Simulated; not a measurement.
# SiO2 (P3_221): the host for defect calculations, part 2 of 2

Aim: the runs on the perfect crystal SiO2 (P3_221) that a defect calculation needs first.

Plane-wave PAW DFT, PBE; relaxation of the host's cell and atoms (the session's first sound run).

So far: Starting point; Host cell relaxation.

## Step 3: Dielectric tensors of the host

The response to a uniform electric field gives the electronic dielectric tensor.

This step: plane-wave PAW DFPT, PBEsol; dielectric tensors, Born charges and zone-centre modes of the host.

The input, eps/input.yaml:

```yaml
crystal:
  lattice:
    - [5.0184757653, 0.0, 0.0]
    - [-2.5092378826, 4.346127501, 0.0]
    - [0.0, 0.0, 5.5095130431]
  atoms:
    - { symbol: Si, position: [0.0, 0.4764251656, 0.3333333333] }
    - { symbol: Si, position: [0.5235748344, 0.5235748344, 0.0] }
    - { symbol: Si, position: [0.4764251656, 0.0, 0.6666666667] }
    - { symbol: O, position: [0.1583793481, 0.7439725464, 0.5389779483] }
    - { symbol: O, position: [0.5855931983, 0.8416206519, 0.8723112816] }
    - { symbol: O, position: [0.2560274536, 0.4144068017, 0.205644615] }
    - { symbol: O, position: [0.4144068017, 0.2560274536, 0.794355385] }
    - { symbol: O, position: [0.8416206519, 0.5855931983, 0.1276887184] }
    - { symbol: O, position: [0.7439725464, 0.1583793481, 0.4610220517] }
basis:
  ecutwfc: 420
hamiltonian:
  xc: pbesol
kpoints:
  mp_grid: { grid: [6, 6, 5] }
scf:
  occupations: { method: fixed }
  max_iter: 100
phonons:
  method: dfpt
  dielectric: true
  rigid_motions: translations
```

Run with:

```console
dft run input.yaml --threads 32 --pin off --max-ram 131891MiB --backend cpu --events-out ev --progress --plain --runs-dir out
```

Numbers of over 12 decimals in the logs are rounded to 6 here.

Log:

```text
[...]
Crystal: 9 atoms, lattice volume = 120.168 Å³
Basis set: ecut = 420 eV, 2365 PW (Γ), exchange–correlation on 72×72×96 points (8 copies of the dense FFT grid, shifted against one another)
Bands: 33, of which v1, the nominal top of the filled ones, is band 24 counted from 1 (23 counted from 0)
Symmetry: 6 space group operations
k-points: 92 of 180 (irreducible under 1 space group operation, time reversal used)
[...]
SCF iter   1: F=—  HF=-5239.856429 eV  |Δ(HF+E_count)|=         —  Δρ=1.21e-2  dr2=1.35e-1  Hψ=13882
[...]
SCF iter   8: F=-5239.818934 eV  HF=-5239.818934 eV  |Δ(HF+E_count)|=   2.76e-9  Δρ=1.61e-7  dr2=2.32e-11  Hψ=22032
SCF 1 converged in 8 iterations: F = -5239.818934 eV  dr2 = 2.32e-11
[...]
NSCF: frozen V_eff on 5 k-points
DFPT response loops at Γ: preconditioner auto → none (the input reference at scf.mixing.eps_inf says where Resta's filter doesn't serve); β = 0.50; Broyden in place of MSR1
SCF converged after 8 iterations
Free energy (F): -5239.818934 eV
[...]
Internal energy: -5239.818934 eV  (E = F + TS)
E sigma→0 (E₀):  -5239.818934 eV
Fermi energy:    1.912986 eV
[...]
--- Band table (eV; the first three rows and the last of 92) ---
[...]
--- Phonons (Γ-DFPT): 5 representative perturbations + reference, on 92 of 180 k-points (Σ response iterations 20) ---
  k mesh reduced under 1 symmetry operation, with k and −k counted as one. Each operation leaves every solved perturbation unchanged. A smaller set is not considered because the run solves the response to a homogeneous field
  ASR residual: 8.307e-5 → 0.000e0 eV/Å²; symmetrization residual: 1.005e-5 eV/Å²
  ASR residual per site (eV/Å²): 4.33e-5 4.33e-5 4.74e-5 8.09e-5 8.15e-5 8.31e-5 8.09e-5 8.31e-5 8.15e-5
  Γ frequencies (cm⁻¹): 0.00 0.00 0.00 123.81 123.81 166.96 247.28 247.28 339.32 349.43 371.17 371.17 413.50 413.50 428.70 452.08 658.64 658.64 744.56 757.65 757.65 1024.90 1024.90 1030.68 1041.89 1124.12 1124.12
  ε∞ (high-frequency dielectric tensor):
        2.448239     0.000000     0.000000
        0.000000     2.448239     0.000000
        0.000000     0.000000     2.478616
  ε⁰ (static dielectric tensor: ions relaxed, cell fixed):
        4.563820    -0.000000    -0.000000
       -0.000000     4.563820     0.000000
       -0.000000     0.000000     4.790428
  ε⁰ − ε∞ (ionic part):
        2.115580    -0.000000    -0.000000
       -0.000000     2.115580     0.000000
       -0.000000     0.000000     2.311812
  softest optical mode at Γ: 123.81 cm⁻¹; the repairs (sum rule, projections) moved no ω² at Γ by more than (2.56 cm⁻¹)²
  Born effective charges Z* (e; rows j = field, columns β = displacement):
    site 0:
         3.53085    0.30748    0.23637
         0.30748    3.17581    0.13647
        -0.20219   -0.11673    3.46458
    site 1:
         3.53085   -0.30748   -0.23637
        -0.30748    3.17581    0.13647
         0.20219   -0.11673    3.46458
    site 2:
         2.99829    0.00000   -0.00000
         0.00000    3.70838   -0.27294
         0.00000    0.23347    3.46458
    site 3:
        -1.31474   -0.55748   -0.38499
        -0.51148   -2.03859   -0.77317
        -0.33498   -0.80699   -1.73229
    site 4:
        -1.39475    0.55767   -0.47709
         0.60368   -1.95858    0.72000
        -0.53139    0.69360   -1.73229
    site 5:
        -2.32050   -0.06920    0.86208
        -0.02319   -1.03283    0.05317
         0.86637    0.11340   -1.73229
    site 6:
        -1.31474    0.55748    0.38499
         0.51148   -2.03859   -0.77317
         0.33498   -0.80699   -1.73229
    site 7:
        -2.32050    0.06920   -0.86208
         0.02319   -1.03283    0.05317
        -0.86637    0.11340   -1.73229
    site 8:
        -1.39475   -0.55767    0.47709
        -0.60368   -1.95858    0.72000
         0.53139    0.69360   -1.73229
  Z* charge neutrality: 9.173e-6 e pre-enforcement
  k-mesh period / interband length: 27.5 Å / 0.98 Å = 28.12 at k = (0.0000, 0.0000, 0.0000), direct gap 5.917 eV — 14 or more, which is no proof of convergence
  optical modes at Γ without the LO–TO term, one row a degenerate level:
      ω (cm⁻¹)  modes    IR ((D/Å)²/amu)
        123.81      2             0.0004
        166.96      1             0.0000
        247.28      2             0.2526
        339.32      1             0.0000
        349.43      1             4.6281
        371.17      2             4.9373
        413.50      2            17.2081
        428.70      1             0.0000
        452.08      1             9.2033
        658.64      2             0.7008
        744.56      1             1.9784
        757.65      2             6.8008
       1024.90      2            87.9923
       1030.68      1            46.4743
       1041.89      1             0.0000
       1124.12      2             0.6551
  optical modes at Γ + LO–TO along q̂ = [1.0000, 0.0000, 0.0000]:
      ω (cm⁻¹)  modes    IR ((D/Å)²/amu)
        123.81      1             0.0002
        123.81      1             0.0001
        166.96      1             0.0000
        247.28      1             0.1263
        248.12      1             0.0264
        339.32      1             0.0000
        349.43      1             4.6281
        371.17      1             2.4686
        377.78      1             0.1705
        413.50      1             8.6041
        428.70      1             0.0000
        452.08      1             9.2033
        470.08      1             4.8742
        658.64      1             0.3504
        660.01      1             0.1777
        744.56      1             1.9784
        757.65      1             3.4004
        768.49      1             1.4954
       1024.90      1            43.9961
       1030.68      1            46.4743
       1041.89      1             0.0000
       1122.45      1             0.7768
       1124.12      1             0.3275
       1187.50      1            51.7527
  optical modes at Γ + LO–TO along q̂ = [0.0000, 1.0000, 0.0000]:
      ω (cm⁻¹)  modes    IR ((D/Å)²/amu)
        123.81      1             0.0002
        123.81      1             0.0001
        166.96      1             0.0000
        247.28      1             0.1263
        248.12      1             0.0264
        339.32      1             0.0000
        349.43      1             4.6281
        371.17      1             2.4686
        377.78      1             0.1705
        413.50      1             8.6041
        428.70      1             0.0000
        452.08      1             9.2033
        470.08      1             4.8742
        658.64      1             0.3504
        660.01      1             0.1777
        744.56      1             1.9784
        757.65      1             3.4004
        768.49      1             1.4954
       1024.90      1            43.9961
       1030.68      1            46.4743
       1041.89      1             0.0000
       1122.45      1             0.7768
       1124.12      1             0.3275
       1187.50      1            51.7527
  optical modes at Γ + LO–TO along q̂ = [0.0000, 0.0000, 1.0000]:
      ω (cm⁻¹)  modes    IR ((D/Å)²/amu)
        123.81      2             0.0004
        166.96      1             0.0000
        247.28      2             0.2526
        339.32      1             0.0000
        368.99      1             0.7649
        371.17      2             4.9373
        413.50      2            17.2081
        428.70      1             0.0000
        508.38      1             5.5860
        658.64      2             0.7008
        751.28      1             0.9804
        757.65      2             6.8008
       1024.90      2            87.9923
       1041.89      1             0.0000
       1124.12      2             0.6551
       1195.89      1            54.9528
```

The job ended after 15 s (32 threads of Arm Neoverse V2, shared host; peak memory 1.8 GiB).

Electronic dielectric tensor:

```
2.45 0.00 0.00
0.00 2.45 0.00
0.00 0.00 2.48
```

Static dielectric tensor:

```
4.56 0.00 0.00
0.00 4.56 0.00
0.00 0.00 4.79
```

The principal values of the electronic dielectric tensor are 2.45, 2.45 and 2.48. The principal values of the static dielectric tensor are 4.56, 4.56 and 4.79.

## Step 4: Summary of results

| Item | Value |
| --- | --- |
| primitive cell vectors, lengths | 5.018, 5.018, 5.510 Å |
| electronic dielectric constant | principal values (2.45, 2.45, 2.48) |
| static dielectric constant | principal values (4.56, 4.56, 4.79) |
| gap on the k-mesh of the response run (PBEsol) | 5.58 eV |

In words: From the first step to the last the energy fell by 0.070 eV, across changes of basis, and the largest move was 0.08 Å (O6 and 5 other atoms alike). The k-mesh can miss the band edges, so this gap is an upper bound at this level. All at zero temperature.

[Logs are printed without paths, hosts, clocks, repeated set-up lines and the standing remarks that a program may print on its own settings, such as how far it seeks lower states.]

[Hosts, paths, dates, database ids (printed as entryN), source tags and the programs' standing remarks are cut or masked in the printed files.]

[Runs of the host that timed out are not shown.]

[For some hosts the program warned that the k-mesh of the response run may be too coarse for force constants and the static dielectric constant; such warnings are not always shown.]
